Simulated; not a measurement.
# GeI2: band edges against volume, part 2 of 5

How does the volume move the gap of GeI2? The cell was relaxed beforehand at this level; its volume lies 5.0 % over that of the starting entry.

DFT PBEsol, scalar-relativistic, plane waves, PAW.

So far, gap on the ground-state mesh (eV): step 2 (tighter thresholds) 1.86.

The database entry behind the starting cell has ideal inner coordinates that were not refined, so it need not match the best structure at ambient conditions.

**3. Another volume, V/V0 1.06**

Only what the input leaves free is relaxed, among it some of the cell's degrees of freedom.

The next volume of the series.

The cell differs from the one that the last finished run ended in (a 4.195 → 4.277 Å, b 4.195 → 4.277 Å, c 6.908 → 7.043 Å).

Contents of input.yaml:

```yaml
crystal:
  lattice:
    - [4.2774920413, 0.0, 0.0]
    - [-2.1387460206, 3.7044167722, 0.0]
    - [0.0, 0.0, 7.0430946922]
  atoms:
    - { symbol: Ge, position: [0.0, 0.0, 0.0] }
    - { symbol: I, position: [0.3333333333, 0.6666666667, 0.250647837] }
    - { symbol: I, position: [0.6666666667, 0.3333333333, 0.749352163] }
kpoints:
  mp_grid: { grid: [9, 9, 4] }
hamiltonian:
  xc: pbesol
scf:
  occupations: { method: gaussian, width: 0.02 }
output:
  forces: true
  stress: true
  eigenvalues: true
  write_density: true
  write_potential: true
  elf: true
  volumetric_format: npy
relax:
  adjacent_minimum: "off"
  f_tol: 0.001
  max_steps: 60
  cell: { stress_tol: 0.02, fix: [volume] }
```

Started as:

```
> dft run input.yaml --threads 4 --pin off --max-ram 8192MiB --backend cpu --events-out ev --progress --plain --runs-dir out
```

Numbers of over 12 decimals in the logs are rounded to 6 here.

What it wrote:

```text
[...]
Crystal: 3 atoms, lattice volume = 111.602 Å³
Basis set: ecut = 420 eV, 2177 PW (Γ), exchange–correlation on 60×60×96 points (8 copies of the dense FFT grid, shifted against one another)
Bands: 29, of which v1, the nominal top of the filled ones, is band 24 counted from 1 (23 counted from 0)
Symmetry: 12 space group operations
[...]
k-points: 43 of 324
[...]
SCF iter   1: F=—  HF=-19119.047511 eV  |F-HF|=—  |Δ(HF+E_count)|=         —  Δρ=1.51e-3  dr2=2.93e-3  ethr=1.77e-3  ⟨swp⟩=8.1  Hψ=6012  notcnv=0
[...]
SCF iter   7: F=-19119.045698 eV  HF=-19119.045698 eV  |F-HF|=6.95e-8  |Δ(HF+E_count)|=   8.29e-7  Δρ=4.03e-6  dr2=3.30e-8  ethr=2.08e-10  ⟨swp⟩=14.6  Hψ=9468  notcnv=0
SCF 1 converged in 7 iterations: F = -19119.045698 eV  dr2 = 3.30e-8
[...]
relax step   1: F+E_penalty+E_count = -19119.04569826 eV  Δ(F+E_penalty+E_count) = +0.000e0 eV  max|allowed force component| = 2.754e-1 eV/Å  Δτ_max = 0.0000 Å  P = -1.621 GPa  Ω = 111.602 Å³  fix = [volume]  reactions: volume -1.621 GPa  (7 SCF iters, dr2 threshold 1.00e-7 eV, accepted)
Basis set: ecut = 420 eV, 2165 PW (Γ), exchange–correlation on 60×60×96 points (8 copies of the dense FFT grid, shifted against one another)
[...]
SCF iter   7: F=-19119.065144 eV  HF=-19119.065144 eV  |F-HF|=1.13e-8  |Δ(HF+E_count)|=   2.82e-7  Δρ=3.63e-6  dr2=1.81e-8  ethr=6.25e-10  ⟨swp⟩=11.0  Hψ=8518  notcnv=0
SCF 2 converged in 7 iterations: F = -19119.065144 eV  dr2 = 1.81e-8
relax step   2: F+E_penalty+E_count = -19119.06514393 eV  Δ(F+E_penalty+E_count) = -1.945e-2 eV  max|allowed force component| = 9.662e-2 eV/Å  Δτ_max = 0.0942 Å  P = -0.285 GPa  Ω = 111.602 Å³  energy of the carried Pulay correction = -2.332e-18 eV  fix = [volume]  reactions: volume -0.285 GPa  (7 SCF iters, dr2 threshold 3.00e-7 eV, accepted)
[...]
SCF iter   5: F=-19119.069150 eV  HF=-19119.069150 eV  |F-HF|=7.05e-8  |Δ(HF+E_count)|=   2.78e-7  Δρ=7.31e-6  dr2=5.43e-8  ethr=6.25e-10  ⟨swp⟩=11.1  Hψ=9163  notcnv=0
SCF 3 converged in 5 iterations: F = -19119.069150 eV  dr2 = 5.43e-8
relax step   3: F+E_penalty+E_count = -19119.06914975 eV  Δ(F+E_penalty+E_count) = -4.006e-3 eV  max|allowed force component| = 5.987e-3 eV/Å  Δτ_max = 0.0165 Å  P = -0.516 GPa  Ω = 111.602 Å³  energy of the carried Pulay correction = -2.332e-18 eV  fix = [volume]  reactions: volume -0.516 GPa  (5 SCF iters, dr2 threshold 3.00e-7 eV, accepted)
[...]
relax step   4: F+E_penalty+E_count = -19119.07070138 eV  Δ(F+E_penalty+E_count) = -1.552e-3 eV  max|allowed force component| = 1.537e-2 eV/Å  Δτ_max = 0.0019 Å  P = -0.462 GPa  Ω = 111.602 Å³  energy of the carried Pulay correction = +4.665e-18 eV  fix = [volume]  reactions: volume -0.462 GPa  (5 SCF iters, dr2 threshold 1.42e-7 eV, accepted)
[...]
relax step   5: F+E_penalty+E_count = -19119.07098773 eV  Δ(F+E_penalty+E_count) = -2.863e-4 eV  max|allowed force component| = 9.887e-4 eV/Å  Δτ_max = 0.0065 Å  P = -0.351 GPa  Ω = 111.602 Å³  energy of the carried Pulay correction = +4.665e-18 eV  fix = [volume]  reactions: volume -0.351 GPa  (5 SCF iters, dr2 threshold 1.48e-8 eV, accepted)
[...]
relax step   6: F+E_penalty+E_count = -19119.07099580 eV  Δ(F+E_penalty+E_count) = -8.074e-6 eV  max|allowed force component| = 1.142e-4 eV/Å  Δτ_max = 0.0009 Å  P = -0.334 GPa  Ω = 111.602 Å³  energy of the carried Pulay correction = +9.330e-18 eV  fix = [volume]  reactions: volume -0.334 GPa  (7 SCF iters, accepted)
Basis set: ecut = 420 eV, 2119 PW (Γ), exchange–correlation on 60×60×100 points (8 copies of the dense FFT grid, shifted against one another)
[...]
SCF iter   9: F=-19119.070971 eV  HF=-19119.070971 eV  |F-HF|=7.28e-12  |Δ(HF+E_count)|=  6.18e-11  Δρ=3.48e-8  dr2=2.35e-12  ethr=1.00e-12  ⟨swp⟩=7.1  Hψ=5955  notcnv=0
SCF 7 converged in 9 iterations: F = -19119.070971 eV  dr2 = 2.35e-12
relax step   7: F+E_penalty+E_count = -19119.07097098 eV  Δ(F+E_penalty+E_count) = +2.482e-5 eV  max|allowed force component| = 1.119e-4 eV/Å  Δτ_max = 0.0000 Å  P = -0.334 GPa  Ω = 111.602 Å³  fix = [volume]  reactions: volume -0.334 GPa  stress off target by 8.10e-4 GPa on what of the cell is left free  SCF on the basis re-selected at this cell (its energy is not comparable with the rows above)  (9 SCF iters)
basis re-selected at this cell: Δ(F+E_penalty+E_count) = +2.482e-5 eV, ΔP = -0.000 GPa vs the last step (what re-selecting the basis moved, of the pressure what is left beyond the Pulay correction that the steps carried, after the strain that the cell walked since its last selection, with what the two solves' SCF thresholds leave and, on support functions, any second-order correction that the steps lacked; it is no measure of the basis error at this ecutwfc). The dense FFT grid was sized anew with the basis: this SCF ran on 30×30×50 points, the steps before it on 30×30×48, so part of this shift can come from that change (see relax.cell in the input reference). [rest of the remark cut]
SCF converged after 9 iterations
Free energy (F): -19119.070971 eV
[...]
Internal energy: -19119.070971 eV  (E = F + TS)
E sigma→0 (E₀):  -19119.070971 eV
Fermi energy:    6.047029 eV
[...]
--- Forces (eV/Å), atoms counted from 1 ---
  atom   1  Ge     0.00000000    -0.00000000     0.00000000
  atom   2  I      0.00000000    -0.00000000     0.00011191
  atom   3  I     -0.00000000     0.00000000    -0.00011191
  max |Σ_I F_I| component: 2.31e-18 eV/Å
--- Stress (GPa, compression-positive) ---
       -0.333669       0.000000      -0.000000
        0.000000      -0.333669      -0.000000
       -0.000000      -0.000000      -0.334884
  P = ⅓ Tr σ = -0.3341 GPa (-3.341 kbar)
--- Band table (eV; the first three rows and the last of 43) ---
  k-point 0: bands = [... 20 lower, 3.9167, 4.0580, 4.1101, 4.1101, 7.1863, 7.7890, 7.7890, 11.1290, ... 1 higher]
  k-point 1: bands = [... 20 lower, 3.8927, 4.1446, 4.1446, 4.6433, 7.0914, 7.7447, 7.7447, 11.5863, ... 1 higher]
  k-point 2: bands = [... 20 lower, 3.8739, 4.1740, 4.1740, 4.9094, 6.9976, 7.7013, 7.7013, 11.6544, ... 1 higher]
  k-point 42: bands = [... 20 lower, 1.7797, 3.8096, 3.8096, 4.9127, 8.2641, 8.2641, 8.9155, 12.2462, ... 1 higher]
--- Relaxed structure (6 steps of the walk, 6 accepted, 1 SCFs on fresh bases) ---
[...]
cell:  # Å, volume = 111.6022 Å³
    - [4.216252, -2.8454293916011767e-11, 0]
    - [-2.108126, 3.651381, 0]
    - [0, 0, 7.249179]
  atoms:
    - { symbol: Ge, position: [0, 0, 0.0] }
    - { symbol: I, position: [0.333333, 0.666667, 0.238286] }
    - { symbol: I, position: [0.666667, 0.333333, 0.761714] }
```

Run time: 17 s. Hardware: 4 threads of Arm Neoverse V1, shared host; peak memory 0.51 GiB.

The steps of the relaxation:

```csv
step,energy less that of the first step (eV),largest force component (eV/Å),pressure (GPa),volume (Å³)
1,0.0000,0.2754,-1.62,111.60
2,-0.0194,0.0966,-0.29,111.60
3,-0.0235,0.0060,-0.52,111.60
4,-0.0250,0.0154,-0.46,111.60
5,-0.0253,0.0010,-0.35,111.60
6,-0.0253,0.0001,-0.33,111.60
7*,-0.0253,0.0001,-0.33,111.60
```

Relaxation steps marked * repeat the geometry before them on a plane-wave basis chosen anew for their cell, so energy and pressure can jump there.

The run keeps the 12 symmetry operations that it works with, so distortions that break them were not tested.

```csv
"conventional cell, symmetrised",before,after,change
a (Å),4.277,4.216,-1.4 %
b (Å),4.277,4.216,-1.4 %
c (Å),7.043,7.249,+2.9 %
volume (Å³/atom),37.20,37.20,-0.0 %
```

The atoms that moved most (Å, as changes of fractional coordinates times the final cell):

```csv
atom,dx,dy,dz,length
I3,0.000,0.000,0.090,0.090
I2,0.000,0.000,-0.090,0.090
```

Final coordinates:

```
Ge I
1.0
     4.21625    0.00000    0.00000
    -2.10813    3.65138    0.00000
     0.00000    0.00000    7.24918
Ge I
1 2
Direct
  0.00000 0.00000 0.00000
  0.33333 0.66667 0.23829
  0.66667 0.33333 0.76171
```

This step gave:

```yaml
free_energy: -19119.0710 eV
pressure: -0.3341 GPa
energy_per_atom: -6373.0237 eV
volume_per_atom: 37.20 Å³
gap_on_the_ground_state_mesh: 1.902 eV
direct_gap_on_the_ground_state_mesh: 2.088 eV
```

Electrostatic potential energy in the ac plane at fractional y = 0.333, with atoms of I within 0.2 Å of it. With pseudopotentials it is smooth inside the atoms' cores, unlike the true potential.

Ten even steps from '_' (-13 eV) to '@' (11 eV), each cell a mean:
```
%%######%%%%%%%%%%%%%%%%%%%%
%%%%####%%%%%%##**++++##%%%%
%%%%%%%%%%%%**--______::**##
%%@@@@@@%%##==__..--..__::**
%%@@@@@@%%**..__**@@%%::__++
%%@@@@@@%%**....%%@@@@--__==
%%@@@@@@@@**::__++%%##..__++
@@@@@@@@@@%%++____..____--##
@@@@@@@@@@%%##==::....--**%%
@@@@@@@@@@@@@@%%##**####%%@@
@@@@@@@@@@@@@@@@@@%%@@@@@@@@
@@@@@@@@@@@@@@@@@@@@@@@@@@@@
@@@@@@@@@@@@@@@@@@@@@@@@@@@@
@@@@@@@@@@@@@@@@@@@@@@@@@@@@
@@@@@@@@@@@@@@@@@@@@@@@@@@@@
@@%%%%%%%%@@@@@@@@@@@@@@@@@@
%%######%%%%@@@@@@@@@@@@@@@@
%%##****##%%@@@@@@@@@@@@@@%%
####****##%%@@@@@@@@@@@@@@%%
%%########%%@@@@@@@@@@@@@@%%
%%######%%%%@@@@@@@@@@@@@@@@
%%######%%%%@@@@@@@@@@@@@@%%
%%######%%%%@@@@@@@@@@@@@@%%
%%########%%@@@@@@@@@@@@@@%%
```
Columns run along a (4.2 Å; values clipped at the 3rd and 97th percentile), rows up along c (7.2 Å). Atoms in or near the plane, at fractional coordinates: I at (0.67, 0.76).

Valence density in the ac plane at fractional y = 0.333, with atoms of I within 0.2 Å of it. It is the smooth field of the valence electrons, not physical close to the nuclei.

Ten steps, logarithmic in the rise over the least value, from '_' (0 e/Å³) to '@' (17 e/Å³), each cell a mean:
```
............................
..............::::::::::....
..______....::----==----::..
..______....::==**##**==--::
..______..::--++%%@@%%**==::
..______..::--**@@@@@@##==::
..______..::--++%%@@%%**--::
__________..::==++**++==--..
__________....::--------::..
______________..::::::....__
________________......______
____________________________
____________________________
____________________________
____________________________
..........__________________
....::......________________
..::::::....______________..
..::::::....______________..
..::::::....______________..
....::......________________
..........__________________
..........__________________
..........__________________
```
Columns run along a (4.2 Å), rows up along c (7.2 Å). Atoms in or near the plane, at fractional coordinates: I at (0.67, 0.76).

ELF in the ac plane at fractional y = 0.333, with atoms of I within 0.2 Å of it. It is the smooth field of the valence electrons, not physical close to the nuclei.

Values, 24 rows by 14 columns, each cell a mean:
```
0.24 0.29 0.33 0.31 0.25 0.21 0.25 0.42 0.54 0.59 0.56 0.46 0.30 0.22
0.24 0.25 0.27 0.25 0.23 0.30 0.47 0.63 0.66 0.66 0.66 0.65 0.53 0.36
0.31 0.19 0.17 0.18 0.26 0.49 0.66 0.65 0.61 0.58 0.60 0.64 0.67 0.57
0.43 0.19 0.10 0.15 0.34 0.62 0.67 0.60 0.50 0.41 0.46 0.57 0.65 0.67
0.54 0.23 0.08 0.15 0.45 0.68 0.65 0.52 0.30 0.23 0.25 0.46 0.63 0.69
0.60 0.25 0.07 0.16 0.50 0.70 0.66 0.49 0.25 0.40 0.25 0.42 0.63 0.70
0.60 0.25 0.06 0.15 0.51 0.72 0.68 0.57 0.36 0.24 0.30 0.51 0.66 0.72
0.55 0.21 0.04 0.12 0.45 0.72 0.73 0.66 0.59 0.52 0.56 0.64 0.71 0.75
0.44 0.14 0.03 0.08 0.34 0.66 0.76 0.74 0.70 0.68 0.69 0.73 0.76 0.72
0.23 0.06 0.02 0.04 0.16 0.45 0.65 0.76 0.77 0.77 0.77 0.77 0.70 0.53
0.06 0.02 0.01 0.01 0.05 0.17 0.37 0.58 0.68 0.71 0.70 0.62 0.44 0.23
0.02 0.02 0.02 0.02 0.02 0.03 0.07 0.17 0.28 0.34 0.30 0.20 0.09 0.03
0.05 0.09 0.13 0.11 0.06 0.03 0.02 0.03 0.05 0.07 0.06 0.03 0.02 0.02
0.25 0.38 0.45 0.41 0.29 0.14 0.05 0.02 0.01 0.01 0.01 0.01 0.03 0.10
0.49 0.60 0.65 0.62 0.52 0.33 0.16 0.04 0.02 0.01 0.01 0.03 0.10 0.26
0.64 0.71 0.74 0.72 0.66 0.50 0.29 0.09 0.03 0.01 0.02 0.05 0.21 0.44
0.69 0.73 0.74 0.73 0.70 0.57 0.36 0.13 0.04 0.02 0.03 0.08 0.27 0.52
0.70 0.72 0.72 0.72 0.70 0.59 0.39 0.14 0.05 0.02 0.03 0.09 0.30 0.54
0.66 0.70 0.70 0.70 0.67 0.55 0.36 0.14 0.05 0.02 0.03 0.09 0.28 0.51
0.58 0.65 0.67 0.65 0.60 0.46 0.29 0.11 0.04 0.02 0.03 0.07 0.22 0.41
0.43 0.52 0.56 0.53 0.46 0.32 0.19 0.07 0.03 0.02 0.02 0.05 0.14 0.27
0.30 0.39 0.44 0.41 0.33 0.21 0.11 0.05 0.03 0.02 0.02 0.04 0.09 0.17
0.25 0.33 0.37 0.35 0.28 0.16 0.09 0.06 0.06 0.07 0.07 0.06 0.08 0.14
0.25 0.32 0.35 0.33 0.27 0.17 0.12 0.14 0.20 0.25 0.22 0.16 0.12 0.15
```
Columns run along a (4.2 Å), rows up along c (7.2 Å). Atoms in or near the plane, at fractional coordinates: I at (0.67, 0.76).

The relaxation ends with a largest force component of 1.1e-4 eV/Å.

**4. Band mesh and path, band mesh 12×12×6, V/V0 1.06**

A mesh of 12×12×6 points at fixed density shows where the extrema lie and feeds the interpolation.

Contents of input.yaml:

```yaml
crystal:
  lattice:
    - [4.2162519438, 0.0, 0.0]
    - [-2.1081259719, 3.6513812921, 0.0]
    - [0.0, 0.0, 7.2491792535]
  atoms:
    - { symbol: Ge, position: [0.0, 0.0, 0.0] }
    - { symbol: I, position: [0.3333333333, 0.6666666667, 0.2382862889] }
    - { symbol: I, position: [0.6666666667, 0.3333333333, 0.7617137111] }
kpoints:
  mp_grid: { grid: [9, 9, 4] }
  band_path:
    path:
      - [[0.0, 0.0, 0.0], [0.5, 0.0, 0.0], [0.33333333, 0.33333333, 0.0], [0.0, 0.0, 0.0], [0.0, 0.0, 0.5], [0.5, 0.0, 0.5], [0.33333333, 0.33333333, 0.5], [0.0, 0.0, 0.5]]
      - [[0.5, 0.0, 0.5], [0.5, 0.0, 0.0]]
      - [[0.33333333, 0.33333333, 0.5], [0.33333333, 0.33333333, 0.0]]
    npoints: 8
hamiltonian:
  xc: pbesol
scf:
  occupations: { method: gaussian, width: 0.01 }
  n_extra_bands: 9
output:
  eigenvalues: true
  boltztrap: { nscf_kmesh: [12, 12, 6] }
checkpoint:
  read: start.run
  write: ck
  compress: false
  write_wavefunctions: false
  write_every: 100000
```

What it wrote:

```text
Warning: checkpoint.read: basis.xc_grid differs: saved 2, current 1 (points along each axis for each point of the dense box; where the key is left out runs that use forces, runs that use the stress, dielectric runs by a finite field, finite-displacement phonons, runs of phonons.displacement_patterns under a GGA or a meta-GGA, phonons by method: dfpt, dielectric runs by the response, runs on support functions, runs on [...]
[...]
Crystal: 3 atoms, lattice volume = 111.602 Å³
Basis set: ecut = 420 eV, 2119 PW (Γ)
Bands: 33, of which v1, the nominal top of the filled ones, is band 24 counted from 1 (23 counted from 0)
Symmetry: 12 space group operations
[...]
k-points: 43 of 324
[...]
SCF iter   1: F=—  HF=-19119.070980 eV  |F-HF|=—  |Δ(HF+E_count)|=         —  Δρ=1.89e-6  dr2=1.62e-9  ethr=6.97e-7  ⟨swp⟩=3.8  Hψ=10992  notcnv=0
eigensolver tolerance schedule: the retry pair's looser diagonalisation over-reported the residual by 206164.10 of it (diagonalisation noise at an unbounded share of the residual, at the tolerance the schedule requests for it); recorded, not acted on — ethr = c·dr2/N_el stays at c = 1.0e-1
[...]
SCF iter   2: F=—  HF=-19119.070978 eV  |F-HF|=—  |Δ(HF+E_count)|=   1.62e-6  Δρ=1.27e-6  dr2=8.54e-10  ethr=3.38e-12  ⟨swp⟩=6.7  Hψ=5959  notcnv=0
SCF iter   3: F=-19119.070978 eV  HF=-19119.070978 eV  |F-HF|=4.55e-10  |Δ(HF+E_count)|=  7.06e-10  Δρ=7.10e-7  dr2=3.04e-10  ethr=1.78e-12  ⟨swp⟩=1.0  Hψ=3237  notcnv=0
SCF 1 converged in 3 iterations: F = -19119.070978 eV  dr2 = 3.04e-10
[...]
NSCF: frozen V_eff on 75 k-points
[...]
SCF converged after 3 iterations
Free energy (F): -19119.070978 eV
[...]
Internal energy: -19119.070978 eV  (E = F + TS)
E sigma→0 (E₀):  -19119.070978 eV
Fermi energy:    6.046891 eV
[...]
--- Band table (eV; the first three rows and the last of 43) ---
  k-point 0: bands = [... 20 lower, 3.9167, 4.0580, 4.1101, 4.1101, 7.1863, 7.7890, 7.7890, 11.1290, ... 5 higher]
  k-point 1: bands = [... 20 lower, 3.8927, 4.1446, 4.1446, 4.6433, 7.0914, 7.7447, 7.7447, 11.5863, ... 5 higher]
  k-point 2: bands = [... 20 lower, 3.8739, 4.1740, 4.1740, 4.9094, 6.9976, 7.7013, 7.7013, 11.6545, ... 5 higher]
  k-point 42: bands = [... 20 lower, 1.7797, 3.8096, 3.8096, 4.9127, 8.2641, 8.2641, 8.9155, 12.2462, ... 5 higher]
```

Elapsed: 6.7 s, on 4 threads; peak memory 0.46 GiB; 26 s of CPU time.

The column dr2 measures how far the density is from self-consistency, as an energy; F and HF (Harris–Foulkes) agree once it is small.

The electronic bands at the labelled points (eV, zero at the Fermi level of the run; v1 is the highest filled band, c1 the lowest empty one):

```csv
point,v4,v3,v2,v1,c1,c2,c3,c4
Γ,-2.13,-1.99,-1.94,-1.94,1.14,1.74,1.74,5.08
halfway,-2.99,-2.12,-1.85,-1.21,1.54,2.24,2.59,4.70
M,-3.45,-2.70,-2.03,-1.72,1.64,2.46,3.38,3.85
halfway,-3.78,-2.64,-2.60,-1.46,2.50,2.52,3.33,4.50
K,-4.12,-2.75,-2.75,-1.50,3.02,3.02,3.30,5.52
halfway,-2.80,-2.57,-1.98,-1.10,2.06,2.25,2.55,5.19
Γ,-2.13,-1.99,-1.94,-1.94,1.14,1.74,1.74,5.08
halfway,-2.15,-1.90,-1.90,-1.40,1.04,1.70,1.70,5.54
A,-2.17,-1.87,-1.87,-1.14,0.95,1.65,1.65,5.61
halfway,-2.92,-2.75,-1.96,-1.30,1.89,2.34,2.77,4.64
L,-3.36,-2.41,-2.18,-2.10,2.10,2.31,2.73,4.08
halfway,-3.70,-2.32,-2.24,-1.46,2.30,2.35,2.64,4.74
H,-4.27,-2.24,-2.24,-1.13,2.22,2.22,2.87,6.20
halfway,-3.06,-2.41,-2.35,-1.05,1.83,2.68,2.76,4.78
A,-2.17,-1.87,-1.87,-1.14,0.95,1.65,1.65,5.61
jump to L,-3.36,-2.41,-2.18,-2.10,2.10,2.31,2.73,4.08
halfway,-3.42,-2.47,-2.10,-1.98,1.86,2.60,2.79,4.03
M,-3.45,-2.70,-2.03,-1.72,1.64,2.46,3.38,3.85
jump to H,-4.27,-2.24,-2.24,-1.13,2.22,2.22,2.87,6.20
halfway,-4.20,-2.49,-2.49,-1.32,2.60,2.60,3.08,5.76
K,-4.12,-2.75,-2.75,-1.50,3.02,3.02,3.30,5.52
```

On this path the gap is indirect, 1.88 eV, with the valence top between H and A and the conduction bottom at A. The least direct gap is 2.09 eV.

[end of part 2 of 5]

[Launcher and loader lines and one remark on files are left out of these logs.]

[Logs are printed without paths, hosts, clocks, repeated set-up lines and the standing remarks that a program may print on its own settings, such as how far it seeks lower states.]

[Hosts, paths, dates, database ids (printed as entryN), source tags and the programs' standing remarks are cut or masked in the printed files.]
